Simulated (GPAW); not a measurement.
## Collinear magnetic orders of Fe2B with GPAW

Wanted: the moments of Fe2B and the energy of each order that was tried.

Main program and level: GPAW 26.7.0; PBE; plane waves with GPAW's PAW setups, scalar-relativistic.

**Measured values to reproduce.**

For Fe2B, tetragonal CuAl2-type (quoted from earlier experiment), “Structural transformation and magnetic properties of (Fe0.7Co0.3)2B alloys doped with 5d elements: A combined first-principles and experimental study” (2021, arxiv:2104.13724) quotes earlier work: moment (total moment per 3d atom) about 1.9 μB [rounded literature value quoted in introduction; per 3d atom, temperature not stated].

Report form: the programs' logs are mostly left out.

The database entry behind the starting cell differs from later determinations by our own check (0.1 to 0.3 % short, probably kX units), so it need not match the best structure at ambient conditions.

## (1) The starting structure

The structure is tetragonal, space group I4/mcm (No. 140). Conventional cell: a = 5.099 Å, b = 5.099 Å, c = 4.240 Å, α = 90.00°, β = 90.00°, γ = 90.00°. Fe has 4 B at 2.18 Å and 3 Fe at 2.41 to 2.43 Å nearest. Nearest to B lie 2 B at 2.12 Å and 8 Fe at 2.18 Å. Farther neighbours are not listed.

## (2) Run 1 (ferro ++++)

Parallel moments need no larger cell; this start tests for a ferromagnetic state only.

The input, order1.py:

```python
import json
import numpy as np
from ase import Atoms
from ase.parallel import paropen, parprint
from gpaw import GPAW

atoms = Atoms(['Fe', 'Fe', 'Fe', 'Fe', 'B', 'B'],
    cell=[[-2.5495, 2.5495, 2.12],
         [2.5495, -2.5495, 2.12],
         [2.5495, 2.5495, -2.12]],
    scaled_positions=[[0.167, 0.667, 0.834],
         [0.333, 0.167, 0.5],
         [0.833, 0.333, 0.166],
         [0.667, 0.833, 0.5],
         [0.75, 0.75, 0.0],
         [0.25, 0.25, 0.0]],
    pbc=True,
    magmoms=[2.8, 2.8, 2.8, 2.8, 0.0, 0.0])
atoms.calc = GPAW(mode={'name': 'pw', 'ecut': 700},
    xc='PBE',
    kpts={'size': (10, 10, 10), 'gamma': True},
    occupations={'name': 'fermi-dirac', 'width': 0.05},
    convergence={'density': 1e-05, 'energy': 1e-05},
    maxiter=200,
    symmetry={'tolerance': 1e-4},
    txt='order1.txt')
e = atoms.get_potential_energy(force_consistent=True)
res = {'free_energy': e, 'energy_sigma0': atoms.get_potential_energy(), 'fermi_energy': atoms.calc.get_fermi_level()}
res['moments'] = atoms.get_magnetic_moments().tolist()
res['total'] = atoms.get_magnetic_moment()
parprint('site moments (muB):', np.round(res['moments'], 3))
parprint(f"total moment: {res['total']:.3f} muB")
parprint(f'free energy: {e:.6f} eV')
atoms.calc.write('order1.gpw')
with paropen('results.json', 'w') as f:
    json.dump(res, f)
```

Launch:

```sh
OMP_NUM_THREADS=1 mpirun -n 4 gpaw python order1.py > order1.log
```

The job ended after 7.3 min (4 MPI ranks of AMD EPYC 7571, shared host; peak memory 1.3 GiB; 29 min of CPU time).

Spin moment in the augmentation sphere by atom:

```tsv
atom	spin moment in the augmentation sphere (μB)
Fe1	1.99
Fe2	1.99
Fe3	1.99
Fe4	1.99
B5	-0.05
B6	-0.05
```

This step gave:

```yaml
magnetization: 7.582 μB
final_state: ferromagnetic
```

After 13 cycles the largest moment stands at 1.99 μB.

## (3) Order 2, typed as antiferro q=(0,0,1/2) +--++--+

An opposed order shows whether the pairs that it reverses prefer unlike signs.

The cell is doubled to 12 atoms to hold this order. Its mesh is chosen so that both cells sample the same points.

The input, order2.py:

```python
import json
import numpy as np
from ase import Atoms
from ase.parallel import paropen, parprint
from gpaw import GPAW

atoms = Atoms(['Fe', 'Fe', 'Fe', 'Fe', 'Fe', 'Fe', 'Fe', 'Fe', 'B', 'B', 'B', 'B'],
    cell=[[-2.5495, 2.5495, 2.12],
         [2.5495, -2.5495, 2.12],
         [5.099, 5.099, -4.24]],
    scaled_positions=[[0.167, 0.667, 0.417],
         [0.167, 0.667, 0.917],
         [0.333, 0.167, 0.25],
         [0.333, 0.167, 0.75],
         [0.833, 0.333, 0.083],
         [0.833, 0.333, 0.583],
         [0.667, 0.833, 0.25],
         [0.667, 0.833, 0.75],
         [0.75, 0.75, 0.0],
         [0.75, 0.75, 0.5],
         [0.25, 0.25, 0.0],
         [0.25, 0.25, 0.5]],
    pbc=True,
    magmoms=[2.8, -2.8, -2.8, 2.8, 2.8, -2.8, -2.8, 2.8, 0.0, 0.0, 0.0, 0.0])
atoms.calc = GPAW(mode={'name': 'pw', 'ecut': 700},
    xc='PBE',
    kpts={'size': (10, 10, 5), 'gamma': True},
    occupations={'name': 'fermi-dirac', 'width': 0.05},
    convergence={'density': 1e-05, 'energy': 1e-05},
    maxiter=200,
    symmetry={'tolerance': 1e-4},
    txt='order2.txt')
e = atoms.get_potential_energy(force_consistent=True)
res = {'free_energy': e, 'energy_sigma0': atoms.get_potential_energy(), 'fermi_energy': atoms.calc.get_fermi_level()}
res['moments'] = atoms.get_magnetic_moments().tolist()
res['total'] = atoms.get_magnetic_moment()
parprint('site moments (muB):', np.round(res['moments'], 3))
parprint(f"total moment: {res['total']:.3f} muB")
parprint(f'free energy: {e:.6f} eV')
atoms.calc.write('order2.gpw')
with paropen('results.json', 'w') as f:
    json.dump(res, f)
```

Launch:

```sh
OMP_NUM_THREADS=1 mpirun -n 4 gpaw python order2.py > order2.log
```

Elapsed: 31 min, on 4 MPI ranks; peak memory 3.4 GiB.

The run was cut off at its time limit.

It was cut off while still iterating. More time helps where the residual falls; where it has stalled, the mixing must change.

## (4) Order 3, typed as antiferro q=(1/2,1/2,1/2) +-+-+-+-

Reversing part of the moments tests the sign of the couplings between them.

This order needs a doubled cell of 12 atoms. Its mesh is chosen so that both cells sample the same points.

The input, order3.py:

```python
import json
import numpy as np
from ase import Atoms
from ase.parallel import paropen, parprint
from gpaw import GPAW

atoms = Atoms(['Fe', 'Fe', 'Fe', 'Fe', 'Fe', 'Fe', 'Fe', 'Fe', 'B', 'B', 'B', 'B'],
    cell=[[-5.099, 5.099, 4.24],
         [0.0, 0.0, 4.24],
         [0.0, 5.099, 0.0]],
    scaled_positions=[[0.333, 0.667, 0.834],
         [0.833, 0.667, 0.834],
         [0.833, 0.167, 0.5],
         [0.333, 0.167, 0.5],
         [0.167, 0.333, 0.166],
         [0.667, 0.333, 0.166],
         [0.667, 0.833, 0.5],
         [0.167, 0.833, 0.5],
         [0.0, 0.75, 0.0],
         [0.5, 0.75, 0.0],
         [0.0, 0.25, 0.0],
         [0.5, 0.25, 0.0]],
    pbc=True,
    magmoms=[2.8, -2.8, 2.8, -2.8, 2.8, -2.8, 2.8, -2.8, 0.0, 0.0, 0.0, 0.0])
atoms.calc = GPAW(mode={'name': 'pw', 'ecut': 700},
    xc='PBE',
    kpts={'size': (5, 10, 10), 'gamma': True},
    occupations={'name': 'fermi-dirac', 'width': 0.05},
    convergence={'density': 1e-05, 'energy': 1e-05},
    maxiter=200,
    symmetry={'tolerance': 1e-4},
    txt='order3.txt')
e = atoms.get_potential_energy(force_consistent=True)
res = {'free_energy': e, 'energy_sigma0': atoms.get_potential_energy(), 'fermi_energy': atoms.calc.get_fermi_level()}
res['moments'] = atoms.get_magnetic_moments().tolist()
res['total'] = atoms.get_magnetic_moment()
parprint('site moments (muB):', np.round(res['moments'], 3))
parprint(f"total moment: {res['total']:.3f} muB")
parprint(f'free energy: {e:.6f} eV')
atoms.calc.write('order3.gpw')
with paropen('results.json', 'w') as f:
    json.dump(res, f)
```

Launch:

```sh
OMP_NUM_THREADS=1 mpirun -n 4 gpaw python order3.py > order3.log
```

The job ended after 33 min (4 MPI ranks; peak memory 3.4 GiB).

The run was cut off at its time limit.

It was cut off while still iterating. More time helps where the residual falls; where it has stalled, the mixing must change.

## (5) Run 4 (no spin polarisation)

This run holds no moments, which gives a state to set the others against.

The input, nospin.py:

```python
import json
import numpy as np
from ase import Atoms
from ase.parallel import paropen, parprint
from gpaw import GPAW

atoms = Atoms(['Fe', 'Fe', 'Fe', 'Fe', 'B', 'B'],
    cell=[[-2.5495, 2.5495, 2.12],
         [2.5495, -2.5495, 2.12],
         [2.5495, 2.5495, -2.12]],
    scaled_positions=[[0.167, 0.667, 0.834],
         [0.333, 0.167, 0.5],
         [0.833, 0.333, 0.166],
         [0.667, 0.833, 0.5],
         [0.75, 0.75, 0.0],
         [0.25, 0.25, 0.0]],
    pbc=True)
atoms.calc = GPAW(mode={'name': 'pw', 'ecut': 700},
    xc='PBE',
    kpts={'size': (10, 10, 10), 'gamma': True},
    occupations={'name': 'fermi-dirac', 'width': 0.05},
    convergence={'density': 1e-05, 'energy': 1e-05},
    maxiter=200,
    symmetry={'tolerance': 1e-4},
    txt='nospin.txt')
e = atoms.get_potential_energy(force_consistent=True)
res = {'free_energy': e, 'energy_sigma0': atoms.get_potential_energy(), 'fermi_energy': atoms.calc.get_fermi_level()}
parprint(f'free energy: {e:.6f} eV')
atoms.calc.write('nospin.gpw')
with paropen('results.json', 'w') as f:
    json.dump(res, f)
```

Launch:

```sh
OMP_NUM_THREADS=1 mpirun -n 4 gpaw python nospin.py > nospin.log
```

Elapsed: 2.7 min, on 4 MPI ranks; peak memory 1 GiB; 11 min of CPU time.

This step gave:

- final state: non-magnetic (no spin polarisation)

It lies 227 meV a seeded atom over the first start.

## (6) The states side by side

These are free energies at a smearing of 0.05 eV, so its entropy term is in the differences. They are divided by the number of seeded atoms, so that cells of unlike size compare. Wavevectors q in the names are fractions of the reciprocal vectors of the first run's cell.

Orders:

```tsv
start	final state	typed order kept	energy over the lowest (meV a seeded atom)	largest site moment (μB)	net moment (μB a primitive cell)	mesh matched	CPU time (s)
ferro ++++	ferromagnetic	yes	0	1.986	7.582	yes	1737
no spin polarisation	non-magnetic	-	226.9	0	0	yes	644.8
```

## (7) Results

```
lower run                          : with moments
largest site moment                : 1.99 μB
next state                         : non-magnetic, 227 meV a seeded atom higher
energy gained by spin polarisation : 227 meV a seeded atom
```

**Reading.** No opposed order could be compared. The parallel start holds moments up to 1.99 μB. 2 starts gave no converged result and are missing from the ranking; a lower order may hide there. No antiferromagnetic order was obtained, so the session says nothing on how the moments order. A measured saturation moment is set beside the cell's net spin moment, without the orbital part, divided by the number of magnetic atoms.

Calculation against experiment:

| quantity | measured | PBE |
| --- | --- | --- |
| moment (Fe) (μB) | 1.9 | 1.90 (-0.2 %) |

Measured values from arxiv:2104.13724 (2021).

How well it matches: The moment is off by -0.2 %. No cell relaxation is part of this session.

[Logs and program files are shortened in this print: banners, set-up blocks, solver, clock and traceback lines can be left out without a mark of their own.]

[Logs are printed without paths, hosts, clocks, repeated set-up lines and the standing remarks that a program may print on its own settings, such as how far it seeks lower states.]

[Hosts, paths, dates, database ids (printed as entryN), source tags and the programs' standing remarks are cut or masked in the printed files.]

[Where a cell is said to come from a database of computed structures, the database is the Materials Project.]
